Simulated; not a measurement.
# The self-interstitial Br_i (6-fold void) in SrBr2 (Pnma) at charge +1

Wanted: the geometry of Br_i (6-fold void) at charge +1 in SrBr2 (Pnma), and the states that it brings. We take a cell of 72 host atoms with 1 Br put in.

Program: an electronic-structure code. Level of theory: plane-wave PAW DFT, PBEsol; relaxation and single points of a defect supercell at fixed charge in a uniform background. Results are calculated unless marked as measured.

## (1) The starting structure

The cell holds 73 atoms: 24 Sr and 49 Br. Cell: a = 11.228 Å, b = 14.057 Å, c = 15.403 Å, α = 90.0°, β = 90.0°, γ = 90.0°. It derives from SrBr2 (space group Pnma). Nearest the centre at fractional (0.824, 0.750, 0.296): Br73 at 0.00 Å, Br54 at 2.90 Å, Br58 at 2.92 Å, Br34 at 2.92 Å, Sr52 at 2.94 Å, Sr28 at 2.94 Å, Br57 at 3.15 Å, Br35 at 3.32 Å. The cell carries charge +1.

The host's dielectric constants go in as inputs: (3.26, 3.26, 3.29) for the electrons alone, (6.43, 6.55, 6.35) with the ions, from a response run on this crystal (DFPT, PBEsol) at that run's own cell.

The cell's shortest repeat is 11.2 Å.

The run is spin-polarised, with the moment locked to 2 μB.

## (2) Geometry, PBEsol

Random displacements of about 0.05 Å break the site symmetry at the start, so that the relaxation can reach a distorted minimum if there is one. Forces are taken at one point at (¼, ¼, ¼). The cell holds 1 electron fewer than the neutral one, with a uniform background that keeps it neutral on the whole. The moment is locked at 2 μB to get this spin state; other moments, where tried, are runs of their own.

Contents of qp1_M2.relax/input.yaml:

```yaml
crystal:
  lattice:
    - [11.2283681, 0.0, 0.0]
    - [0.0, 14.05668842, 0.0]
    - [0.0, 0.0, 15.40337918]
  atoms:
    - { symbol: Sr, position: [0.83182333, 0.08333333, 0.06814248] }
    - { symbol: Sr, position: [0.16817667, 0.25, 0.43185752] }
    - { symbol: Sr, position: [0.33182333, 0.08333333, 0.18185752] }
    - { symbol: Sr, position: [0.66817667, 0.25, 0.31814248] }
    - { symbol: Br, position: [0.39045606, 0.25, 0.3088114] }
    - { symbol: Br, position: [0.60954394, 0.08333333, 0.1911886] }
    - { symbol: Br, position: [0.12491414, 0.08333333, 0.3099641] }
    - { symbol: Br, position: [0.10954394, 0.08333333, 0.0588114] }
    - { symbol: Br, position: [0.62491414, 0.08333333, 0.4400359] }
    - { symbol: Br, position: [0.87508586, 0.25, 0.1900359] }
    - { symbol: Br, position: [0.89045606, 0.25, 0.4411886] }
    - { symbol: Br, position: [0.37508586, 0.25, 0.0599641] }
    - { symbol: Sr, position: [0.83182333, 0.08333333, 0.56814248] }
    - { symbol: Sr, position: [0.16817667, 0.25, 0.93185752] }
    - { symbol: Sr, position: [0.33182333, 0.08333333, 0.68185752] }
    - { symbol: Sr, position: [0.66817667, 0.25, 0.81814248] }
    - { symbol: Br, position: [0.39045606, 0.25, 0.8088114] }
    - { symbol: Br, position: [0.60954394, 0.08333333, 0.6911886] }
    - { symbol: Br, position: [0.12491414, 0.08333333, 0.8099641] }
    - { symbol: Br, position: [0.10954394, 0.08333333, 0.5588114] }
    - { symbol: Br, position: [0.62491414, 0.08333333, 0.9400359] }
    - { symbol: Br, position: [0.87508586, 0.25, 0.6900359] }
    - { symbol: Br, position: [0.89045606, 0.25, 0.9411886] }
    - { symbol: Br, position: [0.37508586, 0.25, 0.5599641] }
    - { symbol: Sr, position: [0.83182333, 0.41666667, 0.06814248] }
    - { symbol: Sr, position: [0.16817667, 0.58333333, 0.43185752] }
    - { symbol: Sr, position: [0.33182333, 0.41666667, 0.18185752] }
    - { symbol: Sr, position: [0.66817667, 0.58333333, 0.31814248] }
    - { symbol: Br, position: [0.39045606, 0.58333333, 0.3088114] }
    - { symbol: Br, position: [0.60954394, 0.41666667, 0.1911886] }
    - { symbol: Br, position: [0.12491414, 0.41666667, 0.3099641] }
    - { symbol: Br, position: [0.10954394, 0.41666667, 0.0588114] }
    - { symbol: Br, position: [0.62491414, 0.41666667, 0.4400359] }
    - { symbol: Br, position: [0.87508586, 0.58333333, 0.1900359] }
    - { symbol: Br, position: [0.89045606, 0.58333333, 0.4411886] }
    - { symbol: Br, position: [0.37508586, 0.58333333, 0.0599641] }
    - { symbol: Sr, position: [0.83182333, 0.41666667, 0.56814248] }
    - { symbol: Sr, position: [0.16817667, 0.58333333, 0.93185752] }
    - { symbol: Sr, position: [0.33182333, 0.41666667, 0.68185752] }
    - { symbol: Sr, position: [0.66817667, 0.58333333, 0.81814248] }
    - { symbol: Br, position: [0.39045606, 0.58333333, 0.8088114] }
    - { symbol: Br, position: [0.60954394, 0.41666667, 0.6911886] }
    - { symbol: Br, position: [0.12491414, 0.41666667, 0.8099641] }
    - { symbol: Br, position: [0.10954394, 0.41666667, 0.5588114] }
    - { symbol: Br, position: [0.62491414, 0.41666667, 0.9400359] }
    - { symbol: Br, position: [0.87508586, 0.58333333, 0.6900359] }
    - { symbol: Br, position: [0.89045606, 0.58333333, 0.9411886] }
    - { symbol: Br, position: [0.37508586, 0.58333333, 0.5599641] }
    - { symbol: Sr, position: [0.83182333, 0.75, 0.06814248] }
    - { symbol: Sr, position: [0.16817667, 0.91666667, 0.43185752] }
    - { symbol: Sr, position: [0.33182333, 0.75, 0.18185752] }
    - { symbol: Sr, position: [0.66817667, 0.91666667, 0.31814248] }
    - { symbol: Br, position: [0.39045606, 0.91666667, 0.3088114] }
    - { symbol: Br, position: [0.60954394, 0.75, 0.1911886] }
    - { symbol: Br, position: [0.12491414, 0.75, 0.3099641] }
    - { symbol: Br, position: [0.10954394, 0.75, 0.0588114] }
    - { symbol: Br, position: [0.62491414, 0.75, 0.4400359] }
    - { symbol: Br, position: [0.87508586, 0.91666667, 0.1900359] }
    - { symbol: Br, position: [0.89045606, 0.91666667, 0.4411886] }
    - { symbol: Br, position: [0.37508586, 0.91666667, 0.0599641] }
    - { symbol: Sr, position: [0.83182333, 0.75, 0.56814248] }
    - { symbol: Sr, position: [0.16817667, 0.91666667, 0.93185752] }
    - { symbol: Sr, position: [0.33182333, 0.75, 0.68185752] }
    - { symbol: Sr, position: [0.66817667, 0.91666667, 0.81814248] }
    - { symbol: Br, position: [0.39045606, 0.91666667, 0.8088114] }
    - { symbol: Br, position: [0.60954394, 0.75, 0.6911886] }
    - { symbol: Br, position: [0.12491414, 0.75, 0.8099641] }
    - { symbol: Br, position: [0.10954394, 0.75, 0.5588114] }
    - { symbol: Br, position: [0.62491414, 0.75, 0.9400359] }
    - { symbol: Br, position: [0.87508586, 0.91666667, 0.6900359] }
    - { symbol: Br, position: [0.89045606, 0.91666667, 0.9411886] }
    - { symbol: Br, position: [0.37508586, 0.91666667, 0.5599641] }
    - { symbol: Br, position: [0.824038, 0.75, 0.29641] }
  host:
    repeats: [1, 3, 2]
    atoms:
      - { symbol: Sr, position: [0.83182333, 0.25, 0.13628497] }
      - { symbol: Sr, position: [0.16817667, 0.75, 0.86371503] }
      # ... 10 more atoms of the perfect host
total_charge: 1
basis:
  ecutwfc: 420
  xc_grid: 2
hamiltonian:
  xc: pbesol
  pseudopotentials: { kind: paw, paw: { folder: soft_1 }, xc_functional: pbe }
kpoints:
  mp_grid: { grid: [1, 1, 1], shift: [0.25, 0.25, 0.25] }
magnetization:
  spin_polarized: true
  initial_magnetization: 2
  spin_locking: { lock_magnetization: hard }
scf:
  occupations: { method: fixed }
  max_iter: 80
output:
  forces: true
  charged_corrections:
    epsilon: [3.26, 3.26, 3.29]
    static_epsilon: [6.43, 6.55, 6.35]
    defect_position: [0.824038, 0.75, 0.29641]
relax:
  f_tol: 0.02
  max_steps: 80
  random_displacement: { amplitude: 0.05, seed: 945 }
checkpoint:
  write: "../qp1_M2.relax.run"
  compress: false
  write_wavefunctions: true
  write_every: 100000
```

The run is started by

```bash
$ dft run input.yaml --threads 8 --pin off --max-ram 15073MiB --backend cpu --events-out ev --progress --plain --runs-dir out
```

Numbers of over 12 decimals in the logs are rounded to 6 here.

What it wrote:

```text
[... repeated set-up lines and file paths are left out, and long positions are rounded to six places ...]
Engine: dft, aarch64-unknown-linux-gnu
Pseudopotentials: kind: paw
Pseudopotential: Sr, paw, valence charge 10, recommended cutoff 420 eV (normal), soft_1/Sr.paw
Pseudopotential: Br, paw, valence charge 7, recommended cutoff 420 eV (normal), soft_1/Br.paw
Functional definition: PBEsol
  exchange = pbesol_x
  correlation = pbesol_c
Crystal: 73 atoms, lattice volume = 2431.172 Å³
Basis set: ecut = 420 eV, 47533 PW (Γ), exchange–correlation on 160×192×216 points (8 copies of the dense FFT grid, shifted against one another)
Bands: 365, of which v1, the nominal top of the filled ones, is band 291 counted from 1 (290 counted from 0)
Symmetry: 1 space group operations
k-points: 1
Non-local potential: Sr, projectors of the file, l = 0: 3, l = 1: 2, l = 2: 2
Non-local potential: Br, projectors of the file, l = 0: 2, l = 1: 2, l = 2: 2
PAW form: soft (Blöchl's): semilocal exchange-correlation on the pseudo side does not see the compensation charge
PAW frozen core: Sr, regenerated for the run's functional, and the local potential with it (the file was generated under x = pbe(κ = 0.804, μ = 0.219515), c = pbe(β = 0.066725))
PAW frozen core: Br, regenerated for the run's functional, and the local potential with it (the file was generated under x = pbe(κ = 0.804, μ = 0.219515), c = pbe(β = 0.066725))
PAW one-centre angular grid: Sr, 110 points (default); XC on 64 Gauss nodes
PAW one-centre angular grid: Br, 110 points (default); XC on 64 Gauss nodes
Initial density: superposition of atomic densities (chi_scale 0.1, normalization cell, long waves kept (reshape's long-wave potential 0.22 eV rms))
Starting moments: Σ|m| = 2 μB on 73 of 73 sites
Initial wavefunctions: pseudopotential atomic-orbital guess
Functional: x = pbesol(κ = 0.804, μ = 0.123457), c = pbesol(β = 0.046)
SCF iter   1: F=—  HF=-218094.535186 eV  |F-HF|=—  |Δ(HF+E_count)|=         —  Δρ=2.12e-2 (↑1.93e-2 ↓2.12e-2)  dr2=1.08e2  dr2_m=2.94e-1  M=2.000 μB ∫|m|=2.066 μB  β_m=0.30  ethr=3.10e-3  ⟨swp⟩=11.0  Hψ=3784  notcnv=0  defer=136
preconditioner: auto → Resta (q_TF=auto, 2.150 Å⁻¹)  ε∞=5.1  [insulator: Δε(μ)=0.594 eV  Ē_g=6.322 eV  n_scr=408 (ndim 8)  ℏωp=12.9 eV  f_vac=0.012  ε∞_Penn≈5.1]
spin=Collinear: Resta preconditioning applied to the charge; magnetization (m = ρ↑ − ρ↓) channel mixes plain (no charge-response kernel on spin).
SCF iter   2: F=—  HF=-218073.551811 eV  |F-HF|=—  |Δ(HF+E_count)|=    2.10e1  Δρ=1.35e-2 (↑1.23e-2 ↓1.35e-2)  dr2=4.66e1  dr2_m=1.43e-1  M=2.000 μB ∫|m|=2.178 μB  β_m=0.56  ethr=3.10e-3  ⟨swp⟩=4.0  Hψ=1256  notcnv=0  defer=140
SCF iter   3: F=—  HF=-218057.039628 eV  |F-HF|=—  |Δ(HF+E_count)|=    1.65e1  Δρ=3.38e-3 (↑3.26e-3 ↓3.38e-3)  dr2=2.56e0  dr2_m=6.92e-3  M=2.000 μB ∫|m|=2.112 μB  β_m=0.78  ethr=3.10e-3  ⟨swp⟩=6.5  Hψ=1308  notcnv=0  defer=144
SCF iter   4: F=—  HF=-218056.781342 eV  |F-HF|=—  |Δ(HF+E_count)|=   2.58e-1  Δρ=4.55e-3 (↑1.26e-3 ↓4.55e-3)  dr2=2.69e0  dr2_m=1.00e-1  M=2.000 μB ∫|m|=2.147 μB  β_m=0.79  ethr=4.41e-4  ⟨swp⟩=4.5  Hψ=1343  notcnv=0  defer=143
SCF iter   5: F=—  HF=-218056.854534 eV  |F-HF|=—  |Δ(HF+E_count)|=   7.32e-2  Δρ=2.80e-3 (↑7.94e-4 ↓2.80e-3)  dr2=7.25e-1  dr2_m=3.80e-2  M=2.000 μB ∫|m|=2.143 μB  β_m=0.65  ethr=4.41e-4  ⟨swp⟩=4.5  Hψ=999  notcnv=0  defer=144
SCF iter   6: F=—  HF=-218056.789790 eV  |F-HF|=—  |Δ(HF+E_count)|=   6.47e-2  Δρ=1.72e-3 (↑3.86e-4 ↓1.72e-3)  dr2=2.89e-1  dr2_m=1.63e-2  M=2.000 μB ∫|m|=2.131 μB  β_m=0.83  ethr=1.25e-4  ⟨swp⟩=3.0  Hψ=938  notcnv=0  defer=144
SCF iter   7: F=—  HF=-218056.775822 eV  |F-HF|=—  |Δ(HF+E_count)|=   1.40e-2  Δρ=8.55e-4 (↑1.57e-4 ↓8.55e-4)  dr2=8.65e-2  dr2_m=4.12e-3  M=2.000 μB ∫|m|=2.110 μB  β_m=0.91  ethr=4.96e-5  ⟨swp⟩=4.0  Hψ=800  notcnv=0  defer=144
SCF iter   8: F=—  HF=-218056.772823 eV  |F-HF|=—  |Δ(HF+E_count)|=   3.00e-3  Δρ=4.61e-4 (↑6.80e-5 ↓4.61e-4)  dr2=1.40e-2  dr2_m=1.14e-3  M=2.000 μB ∫|m|=2.103 μB  β_m=0.85  ethr=1.49e-5  ⟨swp⟩=4.5  Hψ=1179  notcnv=0  defer=146
SCF iter   9: F=—  HF=-218056.773200 eV  |F-HF|=—  |Δ(HF+E_count)|=   3.77e-4  Δρ=5.37e-4 (↑4.44e-5 ↓5.37e-4)  dr2=1.42e-2  dr2_m=1.52e-3  M=2.000 μB ∫|m|=2.099 μB  β_m=0.65  ethr=2.40e-6  ⟨swp⟩=3.5  Hψ=1157  notcnv=0  defer=144
SCF iter  10: F=—  HF=-218056.772296 eV  |F-HF|=—  |Δ(HF+E_count)|=   9.04e-4  Δρ=5.71e-5 (↑3.02e-5 ↓5.71e-5)  dr2=4.72e-4  dr2_m=1.33e-5  M=2.000 μB ∫|m|=2.100 μB  β_m=0.81  ethr=2.40e-6  ⟨swp⟩=2.0  Hψ=867  notcnv=0  defer=144
SCF iter  11: F=—  HF=-218056.772828 eV  |F-HF|=—  |Δ(HF+E_count)|=   5.32e-4  Δρ=6.67e-5 (↑1.27e-5 ↓6.67e-5)  dr2=1.63e-4  dr2_m=2.49e-5  M=2.000 μB ∫|m|=2.100 μB  β_m=0.80  ethr=8.11e-8  ⟨swp⟩=3.0  Hψ=1171  notcnv=0  defer=144
SCF iter  12: F=—  HF=-218056.772824 eV  |F-HF|=—  |Δ(HF+E_count)|=   4.46e-6  Δρ=1.74e-5 (↑5.13e-6 ↓1.74e-5)  dr2=1.63e-5  dr2_m=1.36e-6  M=2.000 μB ∫|m|=2.100 μB  β_m=0.82  ethr=2.80e-8  ⟨swp⟩=2.0  Hψ=1035  notcnv=0  defer=144
SCF iter  13: F=—  HF=-218056.772827 eV  |F-HF|=—  |Δ(HF+E_count)|=   3.28e-6  Δρ=1.38e-5 (↑1.98e-6 ↓1.38e-5)  dr2=7.59e-6  dr2_m=1.07e-6  M=2.000 μB ∫|m|=2.100 μB  β_m=0.81  ethr=1.72e-9  ⟨swp⟩=4.0  Hψ=1998  notcnv=0
SCF iter  14: F=—  HF=-218056.772827 eV  |F-HF|=—  |Δ(HF+E_count)|=   4.41e-7  Δρ=5.23e-6 (↑1.03e-6 ↓5.23e-6)  dr2=1.10e-6  dr2_m=1.46e-7  M=2.000 μB ∫|m|=2.100 μB  β_m=0.83  ethr=1.30e-9  ⟨swp⟩=3.0  Hψ=1578  notcnv=0
SCF iter  15: F=-218056.772828 eV  HF=-218056.772828 eV  |F-HF|=3.00e-9  |Δ(HF+E_count)|=   2.09e-7  Δρ=1.00e-6 (↑3.87e-7 ↓1.00e-6)  dr2=8.85e-8  dr2_m=4.71e-9  M=2.000 μB ∫|m|=2.100 μB  ethr=1.89e-10  ⟨swp⟩=2.5  Hψ=1452  notcnv=0
SCF 1 converged in 15 iterations: F = -218056.772828 eV  dr2 = 8.85e-8
  greatest PAW one-centre occupation: 0.986 electrons in one spin orbital (limit 2), on the Sr atom at site 0 (counted from 0), in its partial waves of l = 0
relax step   1: F+E_penalty+E_count = -218056.77282750 eV  Δ(F+E_penalty+E_count) = +0.000e0 eV  max|allowed force component| = 1.003e0 eV/Å  Δτ_max = 0.0000 Å  (15 SCF iters, dr2 threshold 1.00e-5 eV, accepted)
[... the SCF cycles and remarks between the steps are left out from here to the last step ...]
relax step   2: F+E_penalty+E_count = -218057.50889297 eV  Δ(F+E_penalty+E_count) = -7.361e-1 eV  max|allowed force component| = 1.660e-1 eV/Å  Δτ_max = 0.1942 Å  (8 SCF iters, dr2 threshold 6.29e-5 eV, accepted)
[...]
relax step   7: F+E_penalty+E_count = -218057.64722382 eV  Δ(F+E_penalty+E_count) = -3.998e-2 eV  max|allowed force component| = 1.974e-1 eV/Å  Δτ_max = 0.2000 Å  (8 SCF iters, dr2 threshold 3.27e-6 eV, accepted)
relax step   8: F+E_penalty+E_count = -218057.66993680 eV  Δ(F+E_penalty+E_count) = -2.271e-2 eV  max|allowed force component| = 8.926e-2 eV/Å  Δτ_max = 0.0735 Å  (6 SCF iters, dr2 threshold 1.91e-5 eV, accepted)
relax step   9: F+E_penalty+E_count = -218057.66181750 eV  Δ(F+E_penalty+E_count) = +8.119e-3 eV  max|allowed force component| = 1.322e-1 eV/Å  Δτ_max = 0.2000 Å  (8 SCF iters, dr2 threshold 1.63e-6 eV, rejected (line search))
relax step  10: F+E_penalty+E_count = -218057.68420115 eV  Δ(F+E_penalty+E_count) = -1.426e-2 eV  max|allowed force component| = 2.494e-2 eV/Å  Δτ_max = 0.0971 Å  (9 SCF iters, accepted)
relax step  11: F+E_penalty+E_count = -218057.68532461 eV  Δ(F+E_penalty+E_count) = -1.123e-3 eV  max|allowed force component| = 2.939e-2 eV/Å  Δτ_max = 0.0506 Å  (8 SCF iters, accepted)
relax step  12: F+E_penalty+E_count = -218057.68528275 eV  Δ(F+E_penalty+E_count) = +4.186e-5 eV  max|allowed force component| = 2.291e-2 eV/Å  Δτ_max = 0.0316 Å  (8 SCF iters, rejected (line search))
SCF iter   1: F=—  HF=-218057.686510 eV  |F-HF|=—  |Δ(HF+E_count)|=         —  Δρ=1.85e-4 (↑1.22e-4 ↓1.85e-4)  dr2=3.08e-3  dr2_m=1.46e-4  M=2.000 μB ∫|m|=2.105 μB  β_m=0.30  ethr=5.89e-6  ⟨swp⟩=5.5  Hψ=1787  notcnv=0  defer=144
SCF iter   2: F=—  HF=-218057.685982 eV  |F-HF|=—  |Δ(HF+E_count)|=   5.28e-4  Δρ=1.17e-4 (↑8.32e-5 ↓1.17e-4)  dr2=1.02e-3  dr2_m=6.10e-5  M=2.000 μB ∫|m|=2.105 μB  β_m=0.51  ethr=5.29e-7  ⟨swp⟩=2.0  Hψ=1170  notcnv=0  defer=144
SCF iter   3: F=—  HF=-218057.685764 eV  |F-HF|=—  |Δ(HF+E_count)|=   2.17e-4  Δρ=3.09e-5 (↑2.37e-5 ↓3.09e-5)  dr2=4.97e-5  dr2_m=5.59e-6  M=2.000 μB ∫|m|=2.105 μB  β_m=0.57  ethr=1.76e-7  ⟨swp⟩=2.5  Hψ=1129  notcnv=0  defer=143
SCF iter   4: F=—  HF=-218057.686185 eV  |F-HF|=—  |Δ(HF+E_count)|=   4.21e-4  Δρ=9.07e-6 (↑8.94e-6 ↓9.07e-6)  dr2=5.48e-6  dr2_m=4.07e-7  M=2.000 μB ∫|m|=2.105 μB  β_m=0.71  ethr=8.54e-9  ⟨swp⟩=2.0  Hψ=1172  notcnv=0  defer=143
SCF iter   5: F=—  HF=-218057.686188 eV  |F-HF|=—  |Δ(HF+E_count)|=   2.25e-6  Δρ=2.42e-6 (↑1.55e-6 ↓2.42e-6)  dr2=5.35e-7  dr2_m=1.79e-8  M=2.000 μB ∫|m|=2.105 μB  β_m=0.71  ethr=9.41e-10  ⟨swp⟩=2.0  Hψ=1176  notcnv=0  defer=143
SCF iter   6: F=—  HF=-218057.686188 eV  |F-HF|=—  |Δ(HF+E_count)|=   1.12e-7  Δρ=1.07e-6 (↑7.01e-7 ↓1.07e-6)  dr2=1.26e-7  dr2_m=3.58e-9  M=2.000 μB ∫|m|=2.105 μB  β_m=0.75  ethr=1.72e-11  ⟨swp⟩=4.5  Hψ=2293  notcnv=0
SCF iter   7: F=-218057.686188 eV  HF=-218057.686188 eV  |F-HF|=1.06e-8  |Δ(HF+E_count)|=   5.22e-8  Δρ=3.65e-7 (↑2.89e-7 ↓3.65e-7)  dr2=1.74e-8  dr2_m=2.79e-10  M=2.000 μB ∫|m|=2.105 μB  ethr=1.72e-11  ⟨swp⟩=3.5  Hψ=1855  notcnv=0
SCF 13 converged in 7 iterations: F = -218057.686188 eV  dr2 = 1.74e-8
relax step  13: F+E_penalty+E_count = -218057.68618772 eV  Δ(F+E_penalty+E_count) = -8.631e-4 eV  max|allowed force component| = 5.957e-3 eV/Å  Δτ_max = 0.0158 Å  (7 SCF iters, accepted)
NSCF: frozen V_eff on 1 k-points
the band table was solved once a step of the walk had ended and its energy, with any forces and stress, was formed, with the checks that follow a solve (3938 applications of the Hamiltonian). They found nothing against the state; [...]
SCF converged after 7 iterations
Stability checked in part: among states of this total moment the steps that led to this state did not find it unstable. No probe was made; neither looks for a lower state of another moment (fixed_total_moment; see scf.lower_state_search)
Magnetization: 2.0000 μB (292.0000 up, 290.0000 down)
Absolute magnetization: 2.0807 μB (∫|ρ↑−ρ↓|, with the PAW one-centre terms)
Spin contamination: 0.0021 ħ² per cell (⟨S²⟩ above its minimum at these occupations)
Per-site moments (μB) at R_I (Å): [(0.00535633, 1.248003), (2.4969458235292655e-5, 1.254993), (0.000135331, 1.248020), [... 70 left out ...]
Free energy (F): -218057.686188 eV
Harris-Foulkes:  -218057.686188 eV  (|F-HF|=1.06e-8)
Internal energy: -218057.686188 eV  (E = F + TS)
E sigma→0 (E₀):  -218057.686188 eV
Fermi energy:    2.993973 (↑ 2.993973, ↓ 2.944919) eV
--- Per-component energies (eV) ---
  E_band       = -3687.459709
  E_kinetic    = 12057.745191
  E_local      = -28630.588656  (includes V_loc(G=0)·N_el)
  E_nonlocal   = 8165.155003
  E_hartree    = 7558.776873
  E_xc         = -13739.651865
  E_vxc        = -9095.966927  (∫ρ·V_xc dr)
  E_paw        = -174541.628711  (= ΣΔE_a)
  E_vpaw       = -1301.357550  (= ΣTr[D̂ρ^β])
  E_aug_tail   = -0.000402  (compensation charges beyond the density's cutoff)
  E_ewald      = -28935.239245
  E_core_change = 7.745625  (= ΣΔE_core)
  E_smearing   = -0.000000  (= −TS)
  E_closure    = -0.000000  (closes the sum)
  E_deformation_potential = 10.900556  (in the stress; not in F)
  Σ components = -218057.686188   (vs F -218057.686188, Δ=0.00e0)
--- Forces (eV/Å), atoms counted from 1 ---
  atom   1  Sr    -0.00016221     0.00042571    -0.00046033
  atom   2  Sr     0.00200684    -0.00154634    -0.00111903
  [... 25 atoms left out ...]
  atom  28  Sr     0.00580426    -0.00501334     0.00392423
  [... 5 atoms left out ...]
  atom  34  Br    -0.00035341     0.00200074    -0.00332981
  atom  35  Br    -0.00423806    -0.00490424    -0.00125708
  [... 16 atoms left out ...]
  atom  52  Sr     0.00261463     0.00471941     0.00032534
  [... 1 atom left out ...]
  atom  54  Br     0.00414213     0.00013240     0.00075882
  atom  55  Br    -0.00260186    -0.00060750     0.00041714
  [... 1 atom left out ...]
  atom  57  Br     0.00595848    -0.00114288     0.00117929
  atom  58  Br     0.00031248     0.00568131    -0.00460360
  atom  59  Br    -0.00038683     0.00198299     0.00173193
  [... 13 atoms left out ...]
  atom  73  Br    -0.00176832     0.00201318    -0.00023429
  max |Σ_I F_I| component: 8.32e-5 eV/Å
--- Charged-cell corrections in eV (Makov–Payne, q = +1.000 e, ε = [6.430, 6.550, 6.350]) ---
  F (periodic)     = -218057.686188  (uncorrected; the corrections below are reported, never added to it)
  E_corr1          = +0.229233  (monopole, q²α_M/2ε̄L, of the cell on which ε is isotropic)
  F Makov-Payne    = -218057.456954  (F + E_corr1; no measured alignment; for a localised charge, not one spread in a band: unchecked)
  no potential alignment in this run, which stands beside a crystal: run the host's input off dft write-host-input, and read the two finished runs by dft place-levels (neither reads a slab, a wire or a sheet, whose cell leaves a vacuum)
--- Band table (eV) ---
  k-point 0 ↑: bands = ["-30.3966", "-30.3886", "-30.3049", "-30.2916", [... 357 left out ...] "9.6584", "9.6715", "9.6788", "9.6956"]
  k-point 0 ↓: bands = ["-30.3957", "-30.3889", "-30.3045", "-30.2919", [... 357 left out ...] "9.6632", "9.6781", "9.6834", "9.7027"]
--- Relaxed structure (13 steps of the walk, 11 accepted, 0 SCFs on fresh bases) ---
  F+E_penalty+E_count = -218057.68618772 eV   max|allowed force component| = 5.957e-3 eV/Å
  atoms:
    - { symbol: Sr, position: [0.830284, 0.082774, 0.069174] }
    - { symbol: Sr, position: [0.167242, 0.251668, 0.431755] }
    [... 25 atoms left out ...]
    - { symbol: Sr, position: [0.668923, 0.579699, 0.307311] }
    [... 5 atoms left out ...]
    - { symbol: Br, position: [0.877286, 0.570522, 0.180689] }
    - { symbol: Br, position: [0.899719, 0.579839, 0.443023] }
    [... 16 atoms left out ...]
    - { symbol: Sr, position: [0.663124, 0.921289, 0.323556] }
    [... 1 atom left out ...]
    - { symbol: Br, position: [0.609593, 0.753240, 0.188898] }
    - { symbol: Br, position: [0.132367, 0.750055, 0.309105] }
    [... 1 atom left out ...]
    - { symbol: Br, position: [0.630446, 0.744965, 0.441994] }
    - { symbol: Br, position: [0.878531, 0.909270, 0.195998] }
    - { symbol: Br, position: [0.888637, 0.935349, 0.451714] }
    [... 13 atoms left out ...]
    - { symbol: Br, position: [0.864211, 0.744938, 0.330933] }
```

Run time: 22 min. Hardware: 8 threads of Arm Neoverse N1, shared host; peak memory 8.2 GiB.

(Continued in part 2 of 2.)

[Logs are printed without paths, hosts, clocks, repeated set-up lines and the standing remarks that a program may print on its own settings, such as how far it seeks lower states.]

[Hosts, paths, dates, database ids (printed as entryN), source tags and the programs' standing remarks are cut or masked in the printed files.]

[A defect's name tells the site on which it was built; relaxed atoms can leave that site.]

[For some hosts the program warned that the k-mesh of the response run may be too coarse for force constants and the static dielectric constant; such warnings are not shown here.]
